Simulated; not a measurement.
# The vacancy V_Li (site 2) in Li3VO4 (Pmn2_1) at charge +1, part 3 of 3

How does the lattice of Li3VO4 (Pmn2_1) respond to V_Li (site 2) at charge +1, and which states lie at the filling edge? The model is a cell of 64 host atoms with 1 Li taken out.

Plane-wave PAW DFT, PBEsol; relaxation and single points of a defect supercell at fixed charge in a uniform background.

So far. Step 2 (Relaxation, PBEsol): After 100 cycles the residual stands at 0.92, against 0.044 at cycle 51 and a least value of 0.036. The cap of 100 cycles in the input ended the loop.

### 4. Single point on the relaxed structure

Level of this step: plane-wave PAW DFT, PBEsol; single point of a charged defect supercell on the structure relaxed with PBEsol.

Defect states can disperse in a cell of this size, so the energy is taken again at a 2×2×2 shifted mesh, on the relaxed structure. This run also reports how far each state near the gap is spread.

The sampling is now a 2×2×2 shifted mesh.

qp1.point/input.yaml reads:

```yaml
crystal:
  checkpoint: "../qp1.relax_smeared.run"
  host: checkpoint
total_charge: 1
basis:
  ecutwfc: 420
  xc_grid: 2
hamiltonian:
  xc: pbesol
kpoints:
  mp_grid: { grid: [2, 2, 2], shift: [0.5, 0.5, 0.5] }
scf:
  occupations: { method: fermi_dirac, width: 0.01 }
  max_iter: 100
output:
  forces: true
  eigenvalues: true
  charged_corrections:
    epsilon: [3.25, 3.13, 3.33]
    static_epsilon: [6.65, 6.29, 7.7]
    defect_position: [0.088618, 0.255338, 0.333281]
  eigenstates: { localisation: true }
  populations: true
  band_densities: [{ bands: [v1, v1] }, { bands: [c1, c1] }]
  write_density: true
  write_potential: true
  volumetric_format: npy
checkpoint:
  read: "../qp1.relax_smeared.run"
  write: "../qp1.point.run"
  compress: false
  write_wavefunctions: false
  write_every: 100000
```

Started as:

```bash
$ dft run input.yaml --threads 4 --pin off --max-ram 7536MiB --backend cpu --events-out ev --progress --plain --runs-dir out
```

Numbers of over 12 decimals in the logs are rounded to 6 here.

The program printed:

```text
[...]
crystal.checkpoint: the structure is that of <dir>, a `relax` run, at its step 10: its result, under pbesol at a charge of 1 e; 63 atoms read, 0 with a starting moment; crystal.structure_sha256 for this input is
[...]
Crystal: 63 atoms, lattice volume = 670.475 Å³
Basis set: ecut = 420 eV, 13091 PW (Γ), exchange–correlation on 144×144×144 points (8 copies of the dense FFT grid, shifted against one another)
Bands: 245, of which v1, the nominal top of the filled ones, is band 182 counted from 1 (181 counted from 0)
Symmetry: 1 space group operations
[...]
k-points: 4 of 8 (time reversal used)
[...]
SCF iter  31: F=-45767.707060 eV  HF=-45767.707060 eV  |F-HF|=3.63e-8  |Δ(HF+E_count)|=   3.73e-9  Δρ=2.28e-6  dr2=4.23e-8  ethr=2.75e-11  ⟨swp⟩=6.0  Hψ=4130  notcnv=0
SCF 1 converged in 31 iterations: F = -45767.707060 eV  dr2 = 4.23e-8
[...]
SCF converged after 31 iterations
Free energy (F): -45767.707060 eV
[...]
Internal energy: -45767.686652 eV  (E = F + TS)
E sigma→0 (E₀):  -45767.696856 eV
Entropy (-TS):   -0.020407 eV (-0.324 meV/atom)
Fermi energy:    2.850539 eV
[...]
--- Forces (eV/Å), atoms counted from 1 ---
  atom   1  Li    -0.00052602     0.01095206     0.01658733
  atom   2  Li    -0.00571228    -0.00167946     0.02067543
  [... 2 atoms left out ...]
  atom   5  Li    -0.01221321     0.00878926    -0.00591908
  [... 2 atoms left out ...]
  atom   8  Li    -0.01027523     0.01065767     0.01000078
  [... 1 atom left out ...]
  atom  10  Li     0.00885060     0.00927691    -0.00563770
  atom  11  Li     0.01120734     0.01204991     0.00950121
  [... 17 atoms left out ...]
  atom  29  V     -0.00240119     0.00907478    -0.00589628
  [... 2 atoms left out ...]
  atom  32  O     -0.03329380    -0.01382300    -0.01653604
  [... 7 atoms left out ...]
  atom  40  O      0.04089256    -0.00897215    -0.01295691
  [... 12 atoms left out ...]
  atom  53  O     -0.00007167    -0.04632953    -0.01288304
  atom  54  O      0.00034907    -0.02296428     0.07650621
  [... 7 atoms left out ...]
  atom  62  O     -0.00199075     0.04604608    -0.04016583
  [... 1 atom left out ...]
  max |Σ_I F_I| component: 2.93e-5 eV/Å
[...]
F Makov-Payne    = n/a  (the rows are of the electrons' constant alone; dft place-levels tells what screens the charge)
[...]
--- Band table (eV) ---
[...]
[... further k-points left out ...]
--- Löwdin populations: 63 sites ---
  site symbol       q [e]
     0     Li      2.2545
     1     Li      2.2590
  [... 2 atoms left out ...]
     4     Li      2.2548
  [... 2 atoms left out ...]
     7     Li      2.2534
  [... 1 atom left out ...]
     9     Li      2.2548
    10     Li      2.2534
  [... 17 atoms left out ...]
    28      V     11.6579
  [... 2 atoms left out ...]
    31      O      6.6679
  [... 7 atoms left out ...]
    39      O      6.6680
  [... 12 atoms left out ...]
    52      O      6.7634
    53      O      6.6845
  [... 7 atoms left out ...]
    61      O      6.6647
  [... 1 atom left out ...]
  spilling = 0.005731 (of n_electrons = 364.000000)
--- Band densities, each state counted as filled ---
  window                                       electrons  max residual (eV)  cut levels
  bands: [v1, v1]                               2.000000             1.5e-9           0
  bands: [c1, c1]                               2.000000             9.7e-9           0
```

The job ended after 86 s (4 threads of Arm Neoverse V1, shared host; peak memory 3.2 GiB).

Under PBEsol at a 2×2×2 shifted mesh the largest force component on this structure is 0.10 eV/Å, so it isn't at rest in these settings.

From eigenstates.tsv, first k-point; energies on the run's zero. The participation number counts the atoms that a state is spread over, of 63; bands count from 0.

| spin | band | energy (eV) | occupation | participation | largest share on | share |
| --- | --- | --- | --- | --- | --- | --- |
| both | 177 | 2.749 | 2.00 | 25.9 | O54 | 0.07 |
| both | 178 | 2.761 | 2.00 | 27.1 | O44 | 0.07 |
| both | 179 | 2.766 | 2.00 | 23.1 | O44 | 0.08 |
| both | 180 | 2.802 | 1.99 | 18.6 | O62 | 0.14 |
| both | 181 | 2.818 | 1.93 | 19.9 | O54 | 0.13 |
| both | 182 | 2.856 | 0.76 | 18.2 | O32 | 0.13 |
| both | 183 | 6.990 | 0.00 | 4.7 | V30 | 0.44 |
| both | 184 | 7.016 | 0.00 | 8.5 | V30 | 0.25 |
| both | 185 | 7.047 | 0.00 | 12.7 | V31 | 0.15 |
| both | 186 | 7.066 | 0.00 | 13.7 | V28 | 0.16 |
| both | 187 | 7.077 | 0.00 | 9.5 | V31 | 0.27 |

Löwdin populations of the atoms near the centre, and their excess over far atoms of the same element, which can also hold differences between inequivalent host sites (the log counts sites from 0):

| atom | distance from the centre (Å) | electrons | excess |
| --- | --- | --- | --- |
| O62 | 2.08 | 6.665 | -0.118 |
| O40 | 2.15 | 6.668 | -0.115 |
| O32 | 2.16 | 6.668 | -0.115 |
| O54 | 2.34 | 6.684 | -0.098 |
| O53 | 2.99 | 6.763 | -0.019 |
| Li10 | 3.05 | 2.255 | -0.003 |
| Li5 | 3.05 | 2.255 | -0.003 |
| Li11 | 3.05 | 2.253 | -0.004 |

Electrostatic potential energy in the bc plane at fractional x = 0.089, through the centre, with atoms of Li and V and O within 0.45 Å of it. With pseudopotentials it is smooth inside the atoms' cores, unlike the true potential.

Ten even steps from '_' (-28 eV) to '@' (11 eV), each cell a mean:
```
##%%##**%%%%%%@@@@%%::__::%%@@@@@@@@@@@@@@@@@@%%%%####
@@@@%%%%%%####%%%%##..__==%%@@@@@@@@@@%%%%%%%%@@@@@@@@
@@@@@@%%%%++**##%%@@####%%@@@@@@@@@@%%**====##%%@@@@@@
@@@@@@%%%%**##%%@@@@@@@@@@@@@@@@@@@@##--__..++%%@@@@@@
@@@@@@@@%%%%%%@@@@@@@@@@@@@@@@@@@@@@##--..--##%%@@@@@@
%%@@@@%%%%%%@@@@@@@@@@@@@@@@@@@@@@%%%%##**##%%%%%%%%%%
**%%##==--##@@@@@@@@@@@@%%%%%%%%%%%%@@@@@@@@%%********
--**==____**@@@@@@@@@@%%**==--++##%%@@@@@@@@%%**==::..
..****--==%%@@@@@@@@%%**..____..++%%@@@@@@@@%%##--____
--##%%%%@@@@@@@@@@@@%%--__....__==%%@@@@@@@@%%##--____
##%%@@@@@@@@@@@@@@@@%%--______..**%%@@@@@@@@@@%%**++++
%%@@@@@@@@@@@@@@@@@@%%**--..::++##%%@@@@@@@@@@%%++++##
@@@@@@@@@@@@@@@@@@@@@@%%########**%%%%%%%%@@@@++__..**
@@@@@@@@@@@@@@@@@@@@@@@@@@@@@@@@%%%%%%####%%@@++..::##
@@@@@@@@@@@@@@@@@@@@@@@@@@@@@@@@@@%%##++**%%@@%%##%%@@
@@@@@@@@@@@@@@@@@@@@@@@@@@@@@@@@@@%%##**##%%@@@@@@@@@@
@@@@@@@@@@@@@@@@@@@@@@@@@@@@@@@@@@@@%%%%%%@@@@@@@@@@@@
@@@@@@@@@@@@@@@@@@@@@@%%%%%%%%@@@@%%%%@@@@@@@@@@@@@@@@
%%%%%%@@@@@@@@@@@@@@####****##%%**::==%%@@@@@@@@@@@@%%
--==##%%@@@@@@@@@@%%**--..::==##..__::##@@@@@@@@%%##++
____--##@@@@@@@@@@%%++..____--##==::++%%@@@@@@@@##--__
::__::##@@@@@@@@@@%%++..__..==%%%%%%@@@@@@@@@@%%**..__
____--##@@@@@@@@@@%%##++==++##%%@@@@@@@@@@@@@@%%++..__
..--**##%%@@@@@@@@@@##++**%%@@@@@@@@@@@@@@@@@@%%##==..
```
Columns run along b (9.6 Å; values clipped at the 3rd and 97th percentile), rows up along c (9.6 Å). Atoms in or near the plane, at fractional coordinates: Li at (0.76, 0.83), V at (0.00, 0.08), V at (0.50, 0.59), O at (0.44, 0.98), O at (0.94, 0.48), O at (0.17, 0.70), O at (0.67, 0.20).

Valence density in the bc plane at fractional x = 0.089, through the centre, with atoms of Li and V and O within 0.45 Å of it. It is the smooth field of the valence electrons, not physical close to the nuclei.

Ten steps, logarithmic in the rise over the least value, from '0' (0 e/Å³) to '9' (14 e/Å³), each cell a mean:
```
234431001356631000000123322
123321111366531000000112111
011112211244310000024411000
000001100111100000158720000
000111000000000111157511110
112332100000001222112123321
224554200000112332110134443
435664200011234332100134455
534553100012578631000123467
422321000114799731100012355
211100000124798632100012333
210000000123455443210013454
200000000112222344210124664
100000000011012333211125664
100000000000001111121123432
000000000000000000110001110
000000000011100001110000000
011100000122211123321000000
122110001344322345531000011
332210001345553467641000112
874110001235764355421001147
985210000125653233210001269
974321000123331111000012368
544431001245431000000123345
```
Columns run along b (9.6 Å), rows up along c (9.6 Å). Atoms in or near the plane, at fractional coordinates: Li at (0.76, 0.83), V at (0.00, 0.08), V at (0.50, 0.59), O at (0.44, 0.98), O at (0.94, 0.48), O at (0.17, 0.70), O at (0.67, 0.20).

From the caveats of place-levels on the PBEsol run of this state at a 2×2×2 shifted mesh, each cut to its opening words:

- charge +1: it parts from the run at its places by a charge that spreads by about 3 Å along one vector (1.3 Å or more is wide), by its potential at epsilon [3.25, 3.13, [...]
- charge +1: its displacements don't fall off away from the defect: farther atoms stand 0.037 Å off the host's places

### 5. Results

| Item | Value |
| --- | --- |
| charge | +1 |
| total moment | none, the run has no spin polarisation |
| energy over the lowest state of this charge, uncorrected | 0.11 eV |
| energy gained in the first finished relaxation of this state as set up | 1.43 eV, from the randomly displaced start |
| largest displacement from the ideal sites | 0.36 Å |
| atoms nearest to the centre | O 2.08, O 2.15, O 2.16, O 2.34, O 2.99, Li 3.05, Li 3.05, Li 3.05, Li 3.05, V 3.06, Li 3.11, Li 3.11 Å |
| states at the filling edge | filled in part |

At charge +1 the cell relaxes by 1.43 eV from its start (a figure that depends in part on that start) in its first finished relaxation; after the last one (PBEsol) atoms stand up to 0.36 Å from the ideal sites. place-levels (PBEsol) holds charge +1 at 2 μB (lowest) and 0 μB (0.08 eV over the lowest), and puts (+1/0) at 0.00 eV (with band filling) above the valence top, with a gap of 4.05 eV. Another run of this charge, with another spin or start, lies 0.11 eV lower under PBEsol at a 2×2×2 shifted mesh, a margin that sampling or further relaxation can turn. The energy fell by 1.435 eV from the randomly displaced start; against the sites as typed, O54 ends farthest off, by 0.36 Å, once the mean shift is taken out. Under PBEsol at a 2×2×2 shifted mesh, some levels at the filling edge are filled in part, under a smearing of 0.01 eV. Fixed occupations did not converge here, and a width of 0.01 eV did. Keep in mind: PBEsol makes the gap too small and tends to spread out bound carriers; force components of up to 0.10 eV/Å remain in a run at the final settings.

[Logs are printed without paths, hosts, clocks, repeated set-up lines and the standing remarks that a program may print on its own settings, such as how far it seeks lower states.]

[Hosts, paths, dates, database ids (printed as entryN), source tags and the programs' standing remarks are cut or masked in the printed files.]

[A defect's name tells the site on which it was built; relaxed atoms can leave that site.]

[For some hosts the program warned that the k-mesh of the response run may be too coarse for force constants and the static dielectric constant; such warnings are not shown here.]
